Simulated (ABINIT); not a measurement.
Related calculations, starting from SnO2 (Cassiterite).

Symmetry: P4_2/mnm, No. 136, tetragonal system. The conventional cell has a = 4.738 Å, b = 4.738 Å, c = 3.187 Å, α = 90.00°, β = 90.00°, γ = 90.00°. Sn has 6 O at 2.05 to 2.06 Å nearest. Nearest to O lie 3 Sn at 2.05 to 2.06 Å. Farther neighbours and most contacts between anions are not listed.

```xyz
6
Lattice="4.7380 0.0000 0.0000 0.0000 4.7380 0.0000 0.0000 0.0000 3.1865" Properties=species:S:1:pos:R:3 pbc="T T T"
Sn    0.0000    0.0000    0.0000
Sn    2.3690    2.3690    1.5933
O     1.4550    1.4550    0.0000
O     0.9140    3.8240    1.5933
O     3.2830    3.2830    0.0000
O     3.8240    0.9140    1.5933
```

The cell and positions come from the Crystallography Open Database and are kept as given unless a step says otherwise.

One G0W0 run on LDA (2×2×4 mesh, 145 bands, screening to 106.1 eV, Godby-Needs plasmon pole) corrected all points of the mesh. The rows give the highest filled level at some of them and its correction, each set counted from its own valence top. Program: ABINIT 10.8.3.

```csv
k point,LDA level (eV),correction (eV)
"(0.000, 0.000, 0.500)",-1.276,-0.156
"(0.500, 0.500, 0.250)",-0.8748,-0.117
"(0.500, 0.500, 0.500)",-0.8376,-0.106
"(0.500, 0.000, 0.500)",-0.7407,0.161
"(0.500, 0.000, 0.000)",-0.6493,0.000
Γ,0,0.000
```

**Question.** Fit the values against the LDA level by a straight line and predict the withheld point, (0.000, 0.000, 0.250) (LDA level = -0.5097). How good is the prediction?

Least squares: the means are x = -0.7297 and y = -0.036 eV; Σ(x − x̄)(y − ȳ) = 0.1121 and Σ(x − x̄)² = 0.8699, so the slope is 0.1289.

correction: 0.058 +0.1289 x eV, with an r.m.s. residual of 0.094 eV. It predicts -0.008 eV; the run gave -0.081 eV, a miss of −0.073 eV, 23 % of the range of the series. The form is too simple for this series.

A rigid shift has slope zero. Here the highest filled band is stretched by 12.9 %, and over these points the correction spans 0.32 eV. The scatter about the line shows that the correction follows the character of each state, not its energy alone.

Limits: not at the basis limit; no spin-orbit coupling; coarse k mesh.

Wall times in the study that this comes from, which may hold more runs than are used here (ABINIT, LDA, SnO2, 6 atoms, cutoff 42 Ha), all on 4 MPI ranks of Arm Neoverse V1, shared host:

| run | k-mesh | bands | screening cutoff | frequencies | wall time |
| --- | --- | --- | --- | --- | --- |
| SCF | 4×4×6 | – | – | – | 72 s |
| states at fixed density | 2×2×4 | 159 | – | – | 1.7 min |
| screening | 2×2×4 | 145 | 3.9 Ha | plasmon pole | 87 s |
| G0W0 self-energy | 2×2×4 | 145 | 3.9 Ha | plasmon pole | 2.1 min |

Each time is that of one step. Some steps read the files of earlier runs, which need not all be listed here.

[Paths, hosts, dates, memory and timing lines, banners, echoed tables and standing remarks are left out of the program output.]

[Logs are printed without paths, hosts, clocks, repeated set-up lines and the standing remarks that a program may print on its own settings, such as how far it seeks lower states.]

[Runs of the session that timed out or met a known fault of the program may be left out.]

[Hosts, paths, dates, database ids (printed as entryN), source tags and the programs' standing remarks are cut or masked in the printed files.]

[G0W0 gaps are taken among the corrected bands and points alone; a level outside them can change the order at an edge.]

[Where the unnamed code stands beside ABINIT at settings called matched, ABINIT's density can come from a denser mesh and the files from another edition; pairs whose starting gaps differed by over 0.03 eV were left out, so agreement reads better than it is.]
